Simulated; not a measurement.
# The hydrogen interstitial H_i (6-fold void) in LiTaF6 (R-3) at charge 0

Aim: the structure, spin and electronic states of H_i (6-fold void) in LiTaF6 (R-3) with charge 0. The model is a cell of 64 host atoms with 1 H put in.

Program: an electronic-structure code. Level of theory: plane-wave PAW DFT, PBEsol; relaxation and single points of a defect supercell. Results are calculated unless marked as measured.

**1. Set-up**

The cell holds 65 atoms: 8 Li, 8 Ta, 48 F and 1 H. Its edges and angles: a = 11.134 Å, b = 11.134 Å, c = 11.134 Å, α = 60.0°, β = 60.0°, γ = 60.0°. It derives from LiTaF6 (space group R-3). Nearest the centre at fractional (0.403, 0.403, 0.403): H65 at 0.00 Å, F36 at 2.19 Å, F13 at 2.19 Å, F19 at 2.19 Å, Ta58 at 2.65 Å, F40 at 2.86 Å, F23 at 2.86 Å, F14 at 2.86 Å.

Structure file:

```xyz
65
Lattice="5.5634 3.2120 9.0934 -5.5634 3.2120 9.0934 0.0000 -6.4240 9.0934" Properties=species:S:1:pos:R:3 pbc="T T T"
Li    0.0000    0.0000    6.8200
Ta    0.0000    0.0000    0.0000
F     1.4170   -0.8578    7.9924
F    -1.4514   -0.7983    7.9924
F     0.0343    1.6561    7.9924
F    -1.4170    0.8578    5.6477
F     1.4514    0.7983    5.6477
F    -0.0343   -1.6561    5.6477
Li    0.0000   -3.2120   11.3667
Ta    0.0000   -3.2120    4.5467
F     1.4170   -4.0698   12.5391
F    -1.4514   -4.0103   12.5391
F     0.0343   -1.5559   12.5391
F    -1.4170   -2.3542   10.1944
F     1.4514   -2.4137   10.1944
F    -0.0343   -4.8681   10.1944
Li   -2.7817    1.6060   11.3667
Ta   -2.7817    1.6060    4.5467
F    -1.3646    0.7482   12.5391
F    -4.2331    0.8077   12.5391
F    -2.7474    3.2621   12.5391
F    -4.1987    2.4638   10.1944
F    -1.3303    2.4043   10.1944
F    -2.8160   -0.0501   10.1944
Li   -2.7817   -1.6060   15.9134
Ta   -2.7817   -1.6060    9.0934
F    -1.3646   -2.4638   17.0858
F    -4.2331   -2.4043   17.0858
F    -2.7474    0.0501   17.0858
F    -4.1987   -0.7482   14.7411
F    -1.3303   -0.8077   14.7411
F    -2.8160   -3.2621   14.7411
Li    2.7817    1.6060   11.3667
Ta    2.7817    1.6060    4.5467
F     4.1987    0.7482   12.5391
F     1.3303    0.8077   12.5391
F     2.8160    3.2621   12.5391
F     1.3646    2.4638   10.1944
F     4.2331    2.4043   10.1944
F     2.7474   -0.0501   10.1944
Li    2.7817   -1.6060   15.9134
Ta    2.7817   -1.6060    9.0934
F     4.1987   -2.4638   17.0858
F     1.3303   -2.4043   17.0858
F     2.8160    0.0501   17.0858
F     1.3646   -0.7482   14.7411
F     4.2331   -0.8077   14.7411
F     2.7474   -3.2621   14.7411
Li    0.0000    3.2120   15.9134
Ta    0.0000    3.2120    9.0934
F     1.4170    2.3542   17.0858
F    -1.4514    2.4137   17.0858
F     0.0343    4.8681   17.0858
F    -1.4170    4.0698   14.7411
F     1.4514    4.0103   14.7411
F    -0.0343    1.5559   14.7411
Li    0.0000    0.0000   20.4601
Ta    0.0000    0.0000   13.6401
F     1.4170   -0.8578   21.6325
F    -1.4514   -0.7983   21.6325
F     0.0343    1.6561   21.6325
F    -1.4170    0.8578   19.2878
F     1.4514    0.7983   19.2878
F    -0.0343   -1.6561   19.2878
H     0.0000    0.0000   10.9942
```

Known beforehand: the electronic dielectric constant, 2.05, and the static one, 6.02, computed on the host (DFPT, PBEsol).

The cell's shortest repeat is 11.1 Å.

Spin is on, and the cell's moment is fixed at 1 μB.

**2. Geometry, PBEsol**

Random displacements of about 0.05 Å break the site symmetry at the start, so that the relaxation can reach a distorted minimum if there is one. Forces are taken at one point at (¼, ¼, ¼). The electron count is odd, so at least one spin is unpaired; this run locks the moment at 1 μB.

q0_M1.relax/input.yaml

```yaml
crystal:
  lattice:
    - [2.78168807, 1.60600837, 4.54669953]
    - [-2.78168807, 1.60600837, 4.54669953]
    - [0.0, -3.21201669, 4.54669955]
  atoms:
    - { symbol: Li, position: [0.5, 0.5, 0.5] }
    - { symbol: Ta, position: [0.0, 0.0, 0.0] }
    - { symbol: F, position: [0.75164076, 0.24222292, 0.76398312] }
    - { symbol: F, position: [0.24222292, 0.76398312, 0.75164076] }
    - { symbol: F, position: [0.76398312, 0.75164076, 0.24222292] }
    - { symbol: F, position: [0.24835924, 0.75777708, 0.23601688] }
    - { symbol: F, position: [0.75777708, 0.23601688, 0.24835924] }
    - { symbol: F, position: [0.23601688, 0.24835924, 0.75777708] }
  supercell: [2, 2, 2]
  defects:
    - { interstitial: { symbol: H, position: [0.403011, 0.403011, 0.403011] } }
basis:
  ecutwfc: 420
  xc_grid: 2
hamiltonian:
  xc: pbesol
kpoints:
  mp_grid: { grid: [1, 1, 1], shift: [0.25, 0.25, 0.25] }
magnetization:
  spin_polarized: true
  initial_magnetization: 1
  spin_locking: { lock_magnetization: hard }
scf:
  occupations: { method: fixed }
  max_iter: 100
output:
  forces: true
  charged_corrections: { epsilon: 2.05, static_epsilon: 6.02 }
relax:
  f_tol: 0.02
  max_steps: 80
  random_displacement: { amplitude: 0.05, seed: 3575 }
checkpoint:
  write: "../q0_M1.relax.run"
  compress: false
  write_wavefunctions: true
  write_every: 100000
```

Started as:

```sh
$ dft run input.yaml --threads 4 --pin off --max-ram 6594MiB --backend cpu --events-out ev --progress --plain --runs-dir out
```

Numbers of over 12 decimals in the logs are rounded to 6 here.

Output:

```text
[... repeated set-up lines and file paths are left out, and long positions are rounded to six places ...]
Engine: dft, aarch64-unknown-linux-gnu
Pseudopotentials: kind: paw
Pseudopotential: Li, paw, valence charge 3, recommended cutoff 420 eV (normal), Li.paw
Pseudopotential: Ta, paw, valence charge 13, recommended cutoff 420 eV (normal), Ta.paw
Pseudopotential: F, paw, valence charge 7, recommended cutoff 420 eV (normal), F.paw
Pseudopotential: H, paw, valence charge 1, recommended cutoff 420 eV (normal), H.paw
Functional definition: PBEsol
  exchange = pbesol_x
  correlation = pbesol_c
Crystal: 65 atoms, lattice volume = 974.976 Å³
Basis set: ecut = 420 eV, 19063 PW (Γ), exchange–correlation on 150×150×150 points (8 copies of the dense FFT grid, shifted against one another)
Bands: 298, of which v1, the nominal top of the filled ones, is band 233 counted from 1 (232 counted from 0)
Symmetry: 1 space group operations
k-points: 1
Non-local potential: Li, projectors of the file, l = 0: 3, l = 1: 2, l = 2: 1
Non-local potential: Ta, projectors of the file, l = 0: 3, l = 1: 2, l = 2: 2, l = 3: 1
Non-local potential: F, projectors of the file, l = 0: 2, l = 1: 2, l = 2: 1
Non-local potential: H, projectors of the file, l = 0: 2, l = 1: 1
PAW form: soft (Blöchl's): semilocal exchange-correlation on the pseudo side does not see the compensation charge
PAW frozen core: Ta, regenerated for the run's functional, and the local potential with it (the file was generated under x = pbe(κ = 0.804, μ = 0.219515), c = pbe(β = 0.066725))
PAW frozen core: F, regenerated for the run's functional, and the local potential with it (the file was generated under x = pbe(κ = 0.804, μ = 0.219515), c = pbe(β = 0.066725))
PAW one-centre angular grid: Li, 110 points (default); XC on 64 Gauss nodes
PAW one-centre angular grid: Ta, 590 points (default); XC on 64 Gauss nodes
PAW one-centre angular grid: F, 110 points (default); XC on 64 Gauss nodes
PAW one-centre angular grid: H, 110 points (default); XC on 64 Gauss nodes
Initial density: superposition of atomic densities (chi_scale 0.1, normalization cell, long waves kept (reshape's long-wave potential 0.14 eV rms))
Starting moments: Σ|m| = 1 μB on 65 of 65 sites
Initial wavefunctions: pseudopotential atomic-orbital guess
Functional: x = pbesol(κ = 0.804, μ = 0.123457), c = pbesol(β = 0.046)
SCF iter   1: F=—  HF=-118596.695059 eV  |F-HF|=—  |Δ(HF+E_count)|=         —  Δρ=3.51e-2 (↑3.51e-2 ↓3.46e-2)  dr2=6.23e1  dr2_m=4.43e-1  M=1.000 μB ∫|m|=1.073 μB  β_m=0.30  ethr=3.10e-3  ⟨swp⟩=5.0  Hψ=1794  notcnv=0  defer=108
preconditioner: auto → Resta (q_TF=auto, 2.412 Å⁻¹)  ε∞=3.5  [insulator: Δε(μ)=0.887 eV  Ē_g=14.694 eV  n_scr=258 (ndim 8)  ℏωp=23.3 eV  f_vac=0.194  ε∞_Penn≈3.5]
spin=Collinear: Resta preconditioning applied to the charge; magnetization (m = ρ↑ − ρ↓) channel mixes plain (no charge-response kernel on spin).
SCF iter   2: F=—  HF=-118585.684790 eV  |F-HF|=—  |Δ(HF+E_count)|=    1.10e1  Δρ=1.74e-2 (↑1.73e-2 ↓1.74e-2)  dr2=1.24e1  dr2_m=2.58e-1  M=1.000 μB ∫|m|=1.070 μB  β_m=0.39  ethr=3.10e-3  ⟨swp⟩=3.0  Hψ=945  notcnv=0  defer=114
SCF iter   3: F=—  HF=-118583.267545 eV  |F-HF|=—  |Δ(HF+E_count)|=    2.42e0  Δρ=8.72e-3 (↑8.72e-3 ↓8.59e-3)  dr2=2.94e0  dr2_m=7.16e-2  M=1.000 μB ∫|m|=1.055 μB  β_m=0.53  ethr=2.66e-3  ⟨swp⟩=2.5  Hψ=791  notcnv=0  defer=121
SCF iter   4: F=—  HF=-118582.814923 eV  |F-HF|=—  |Δ(HF+E_count)|=   4.53e-1  Δρ=2.04e-3 (↑2.04e-3 ↓1.98e-3)  dr2=2.89e-1  dr2_m=8.87e-4  M=1.000 μB ∫|m|=1.032 μB  β_m=0.74  ethr=6.32e-4  ⟨swp⟩=3.0  Hψ=1089  notcnv=0  defer=115
SCF iter   5: F=—  HF=-118582.902609 eV  |F-HF|=—  |Δ(HF+E_count)|=   8.77e-2  Δρ=1.36e-3 (↑1.34e-3 ↓1.36e-3)  dr2=6.07e-2  dr2_m=1.13e-4  M=1.000 μB ∫|m|=1.025 μB  β_m=0.68  ethr=6.22e-5  ⟨swp⟩=2.5  Hψ=794  notcnv=0  defer=127
SCF iter   6: F=—  HF=-118582.918049 eV  |F-HF|=—  |Δ(HF+E_count)|=   1.54e-2  Δρ=4.60e-4 (↑4.60e-4 ↓4.60e-4)  dr2=7.91e-3  dr2_m=9.44e-5  M=1.000 μB ∫|m|=1.025 μB  β_m=0.74  ethr=1.31e-5  ⟨swp⟩=2.5  Hψ=870  notcnv=0  defer=127
SCF iter   7: F=—  HF=-118582.936445 eV  |F-HF|=—  |Δ(HF+E_count)|=   1.84e-2  Δρ=1.45e-4 (↑1.37e-4 ↓1.45e-4)  dr2=9.78e-4  dr2_m=9.56e-6  M=1.000 μB ∫|m|=1.024 μB  β_m=0.85  ethr=1.70e-6  ⟨swp⟩=2.0  Hψ=874  notcnv=0  defer=127
SCF iter   8: F=—  HF=-118582.938600 eV  |F-HF|=—  |Δ(HF+E_count)|=   2.16e-3  Δρ=1.17e-4 (↑1.17e-4 ↓1.14e-4)  dr2=3.67e-4  dr2_m=4.36e-7  M=1.000 μB ∫|m|=1.024 μB  β_m=0.68  ethr=2.10e-7  ⟨swp⟩=2.0  Hψ=873  notcnv=0  defer=127
SCF iter   9: F=-118582.938629 eV  HF=-118582.938604 eV  |F-HF|=2.50e-5  |Δ(HF+E_count)|=   3.50e-6  Δρ=1.53e-5 (↑1.53e-5 ↓1.42e-5)  dr2=8.23e-6  dr2_m=6.94e-8  M=1.000 μB ∫|m|=1.024 μB  ethr=2.15e-9  ⟨swp⟩=3.0  Hψ=2032  notcnv=0
SCF 1 converged in 9 iterations: F = -118582.938629 eV  dr2 = 8.23e-6
  greatest PAW one-centre occupation: 1.000 electrons in one spin orbital (limit 2), on the Ta atom at site 9 (counted from 0), in its partial waves of l = 0
relax step   1: F+E_penalty+E_count = -118582.93862865 eV  Δ(F+E_penalty+E_count) = +0.000e0 eV  max|allowed force component| = 3.410e0 eV/Å  Δτ_max = 0.0000 Å  (9 SCF iters, dr2 threshold 1.00e-5 eV, accepted)
[... the SCF cycles and remarks between the steps are left out from here to the last step ...]
relax step   2: F+E_penalty+E_count = -118584.05577138 eV  Δ(F+E_penalty+E_count) = -1.117e0 eV  max|allowed force component| = 1.182e0 eV/Å  Δτ_max = 0.1991 Å  (7 SCF iters, dr2 threshold 1.00e-4 eV, accepted)
relax step   3: F+E_penalty+E_count = -118584.23443262 eV  Δ(F+E_penalty+E_count) = -1.787e-1 eV  max|allowed force component| = 1.797e-1 eV/Å  Δτ_max = 0.1831 Å  (7 SCF iters, dr2 threshold 8.74e-5 eV, accepted)
relax step   4: F+E_penalty+E_count = -118584.26596573 eV  Δ(F+E_penalty+E_count) = -3.153e-2 eV  max|allowed force component| = 6.557e-2 eV/Å  Δτ_max = 0.2000 Å  (8 SCF iters, dr2 threshold 2.02e-6 eV, accepted)
relax step   5: F+E_penalty+E_count = -118584.27266503 eV  Δ(F+E_penalty+E_count) = -6.699e-3 eV  max|allowed force component| = 2.165e-2 eV/Å  Δτ_max = 0.1403 Å  (9 SCF iters, accepted)
SCF iter   1: F=—  HF=-118584.259911 eV  |F-HF|=—  |Δ(HF+E_count)|=         —  Δρ=4.38e-4 (↑4.38e-4 ↓3.82e-4)  dr2=5.17e-4  dr2_m=1.18e-3  M=1.000 μB ∫|m|=1.015 μB  β_m=0.30  ethr=6.97e-7  ⟨swp⟩=6.5  Hψ=1603  notcnv=0  defer=125
SCF iter   2: F=—  HF=-118584.263799 eV  |F-HF|=—  |Δ(HF+E_count)|=   3.89e-3  Δρ=3.24e-4 (↑3.24e-4 ↓2.67e-4)  dr2=2.58e-4  dr2_m=6.22e-4  M=1.000 μB ∫|m|=1.015 μB  β_m=0.65  ethr=1.11e-7  ⟨swp⟩=2.0  Hψ=811  notcnv=0  defer=109
SCF iter   3: F=—  HF=-118584.271718 eV  |F-HF|=—  |Δ(HF+E_count)|=   7.92e-3  Δρ=4.48e-5 (↑4.48e-5 ↓3.55e-5)  dr2=3.91e-5  dr2_m=1.86e-6  M=1.000 μB ∫|m|=1.015 μB  β_m=0.61  ethr=5.55e-8  ⟨swp⟩=3.5  Hψ=1098  notcnv=0  defer=83
SCF iter   4: F=—  HF=-118584.272990 eV  |F-HF|=—  |Δ(HF+E_count)|=   1.27e-3  Δρ=1.37e-5 (↑1.27e-5 ↓1.37e-5)  dr2=6.13e-6  dr2_m=2.20e-7  M=1.000 μB ∫|m|=1.015 μB  β_m=0.70  ethr=8.41e-9  ⟨swp⟩=2.0  Hψ=936  notcnv=0  defer=84
SCF iter   5: F=—  HF=-118584.273031 eV  |F-HF|=—  |Δ(HF+E_count)|=   4.19e-5  Δρ=4.73e-6 (↑3.28e-6 ↓4.73e-6)  dr2=9.06e-7  dr2_m=3.14e-8  M=1.000 μB ∫|m|=1.015 μB  β_m=0.85  ethr=1.32e-9  ⟨swp⟩=2.5  Hψ=864  notcnv=0  defer=83
SCF iter   6: F=—  HF=-118584.273045 eV  |F-HF|=—  |Δ(HF+E_count)|=   1.32e-5  Δρ=2.22e-6 (↑2.22e-6 ↓2.20e-6)  dr2=1.63e-7  dr2_m=2.26e-9  M=1.000 μB ∫|m|=1.015 μB  β_m=0.81  ethr=1.95e-10  ⟨swp⟩=3.0  Hψ=904  notcnv=0  defer=83
SCF iter   7: F=-118584.273045 eV  HF=-118584.273045 eV  |F-HF|=1.10e-8  |Δ(HF+E_count)|=   3.07e-7  Δρ=1.25e-6 (↑1.25e-6 ↓1.18e-6)  dr2=4.04e-8  dr2_m=5.17e-10  M=1.000 μB ∫|m|=1.015 μB  ethr=2.15e-11  ⟨swp⟩=4.0  Hψ=1682  notcnv=0
SCF 6 converged in 7 iterations: F = -118584.273045 eV  dr2 = 4.04e-8
relax step   6: F+E_penalty+E_count = -118584.27304488 eV  Δ(F+E_penalty+E_count) = -3.798e-4 eV  max|allowed force component| = 2.895e-3 eV/Å  Δτ_max = 0.0243 Å  (7 SCF iters, accepted)
NSCF: frozen V_eff on 1 k-points
the band table was solved once a step of the walk had ended and its energy, with any forces and stress, was formed, with the checks that follow a solve (2333 applications of the Hamiltonian). They found nothing against the state; [...]
SCF converged after 7 iterations
Stability checked in part: among states of this total moment the steps that led to this state did not find it unstable. No probe was made; neither looks for a lower state of another moment (fixed_total_moment; see scf.lower_state_search)
Magnetization: 1.0000 μB (233.0000 up, 232.0000 down)
Absolute magnetization: 1.0156 μB (∫|ρ↑−ρ↓|, with the PAW one-centre terms)
Spin contamination: 0.0005 ħ² per cell (⟨S²⟩ above its minimum at these occupations)
Per-site moments (μB) at R_I (Å): [(-2.9173264899116226e-5, 0.836821), (6.056641951514568e-6, 0.786248), (0.00394894, 0.786583), [... 62 left out ...]
Free energy (F): -118584.273045 eV
Harris-Foulkes:  -118584.273045 eV  (|F-HF|=1.10e-8)
Internal energy: -118584.273045 eV  (E = F + TS)
E sigma→0 (E₀):  -118584.273045 eV
Fermi energy:    1.598926 (↑ 1.598926, ↓ -0.953740) eV
--- Per-component energies (eV) ---
  E_band       = -6051.774115
  E_kinetic    = 12942.932186
  E_local      = -47524.405922  (includes V_loc(G=0)·N_el)
  E_nonlocal   = 3411.943950
  E_hartree    = 17933.025223
  E_xc         = -5570.868109
  E_vxc        = -6573.968990  (∫ρ·V_xc dr)
  E_paw        = -75633.709934  (= ΣΔE_a)
  E_vpaw       = -4174.434009  (= ΣTr[D̂ρ^β])
  E_aug_tail   = 0.098537  (compensation charges beyond the density's cutoff)
  E_ewald      = -24147.035394
  E_core_change = 3.746418  (= ΣΔE_core)
  E_smearing   = -0.000000  (= −TS)
  E_closure    = -0.000000  (closes the sum)
  Σ components = -118584.273045   (vs F -118584.273045, Δ=0.00e0)
--- Forces (eV/Å), atoms counted from 1 ---
  atom   1  Li     0.00042906    -0.00013151     0.00074994
  atom   2  Ta     0.00031341     0.00010797    -0.00059802
  [... 10 atoms left out ...]
  atom  13  F     -0.00017856    -0.00030053    -0.00090632
  atom  14  F      0.00040170     0.00026707     0.00066402
  [... 4 atoms left out ...]
  atom  19  F     -0.00072912     0.00011288    -0.00092340
  [... 3 atoms left out ...]
  atom  23  F     -0.00071327    -0.00058789     0.00108603
  atom  24  F      0.00019849     0.00025988     0.00017484
  [... 11 atoms left out ...]
  atom  36  F      0.00064071     0.00013614    -0.00130201
  [... 1 atom left out ...]
  atom  38  F      0.00058505    -0.00076399     0.00103053
  [... 1 atom left out ...]
  atom  40  F     -0.00004932     0.00047887     0.00067596
  [... 17 atoms left out ...]
  atom  58  Ta    -0.00100669    -0.00019791    -0.00289502
  [... 6 atoms left out ...]
  atom  65  H     -0.00087247     0.00008881    -0.00224606
  max |Σ_I F_I| component: 1.17e-5 eV/Å
--- Band table (eV) ---
  k-point 0 ↑: bands = ["-67.0556", "-67.0551", "-67.0550", "-67.0548", [... 290 left out ...] "12.5496", "12.5615", "12.7707", "12.7713"]
  k-point 0 ↓: bands = ["-67.0554", "-67.0548", "-67.0548", "-67.0546", [... 290 left out ...] "12.5616", "12.7688", "12.7913", "12.7918"]
--- Relaxed structure (6 steps of the walk, 6 accepted, 0 SCFs on fresh bases) ---
  F+E_penalty+E_count = -118584.27304488 eV   max|allowed force component| = 2.895e-3 eV/Å
  atoms:
    - { symbol: Li, position: [0.249917, 0.250139, 0.250746] }
    - { symbol: Ta, position: [-2.5314952141466062e-5, 0.000259, 0.000800] }
    [... 10 atoms left out ...]
    - { symbol: F, position: [0.381905, 0.376651, 0.622327] }
    - { symbol: F, position: [0.121636, 0.379311, 0.620877] }
    [... 4 atoms left out ...]
    - { symbol: F, position: [0.377195, 0.621910, 0.381912] }
    [... 3 atoms left out ...]
    - { symbol: F, position: [0.378409, 0.620151, 0.122517] }
    - { symbol: F, position: [0.117477, 0.624261, 0.380303] }
    [... 11 atoms left out ...]
    - { symbol: F, position: [0.622692, 0.381870, 0.377529] }
    [... 1 atom left out ...]
    - { symbol: F, position: [0.623375, 0.379498, 0.118973] }
    [... 1 atom left out ...]
    - { symbol: F, position: [0.619673, 0.122195, 0.380592] }
    [... 17 atoms left out ...]
    - { symbol: Ta, position: [0.500272, 0.500550, 0.501116] }
    [... 6 atoms left out ...]
    - { symbol: H, position: [0.375391, 0.375177, 0.376005] }
```

It took 2.5 min on 4 threads of Arm Neoverse V2, shared host; peak memory 3.2 GiB; 9.8 min of CPU time.

Relaxation path:

```
step  energy less that of the first step (eV)  largest force component (eV/Å)
   1                                   0.0000                          3.4101
   2                                  -1.1171                          1.1822
   3                                  -1.2958                          0.1797
   4                                  -1.3273                          0.0656
   5                                  -1.3340                          0.0216
   6                                  -1.3344                          0.0029
```

The atoms that moved most (Å, from the sites as typed, ahead of the random displacement, the mean shift of all atoms taken out):

```
atom      dx      dy      dz  length
 H65   0.002   0.000  -0.746   0.746
 F36   0.011  -0.002   0.033   0.034
 F40   0.022  -0.007   0.016   0.028
 F14  -0.015  -0.021   0.011   0.028
 F46  -0.008  -0.009   0.024   0.027
 F19   0.004   0.012   0.023   0.026
 F56   0.003  -0.004   0.026   0.026
 F23  -0.013   0.021   0.004   0.025
```

The largest force component ends at 0.0029 eV/Å, within the tolerance of 0.02 eV/Å. The energy fell by 1.33 eV, counted from the randomly displaced start.

Neighbours of H65 at the end:

```
atom  distance (Å)
 F40         2.767
 F23         2.774
 F14         2.775
 F13         2.788
 F19         2.791
  F4         2.798
  F3         2.799
 F36         2.800
  F5         2.806
 F38         2.810
 F15         2.820
 F24         2.821
```

[end of part 1 of 2]

[Logs are printed without paths, hosts, clocks, repeated set-up lines and the standing remarks that a program may print on its own settings, such as how far it seeks lower states.]

[Hosts, paths, dates, database ids (printed as entryN), source tags and the programs' standing remarks are cut or masked in the printed files.]

[A defect's name tells the site on which it was built; relaxed atoms can leave that site.]

[For some hosts the program warned that the k-mesh of the response run may be too coarse for force constants and the static dielectric constant; such warnings are not shown here.]
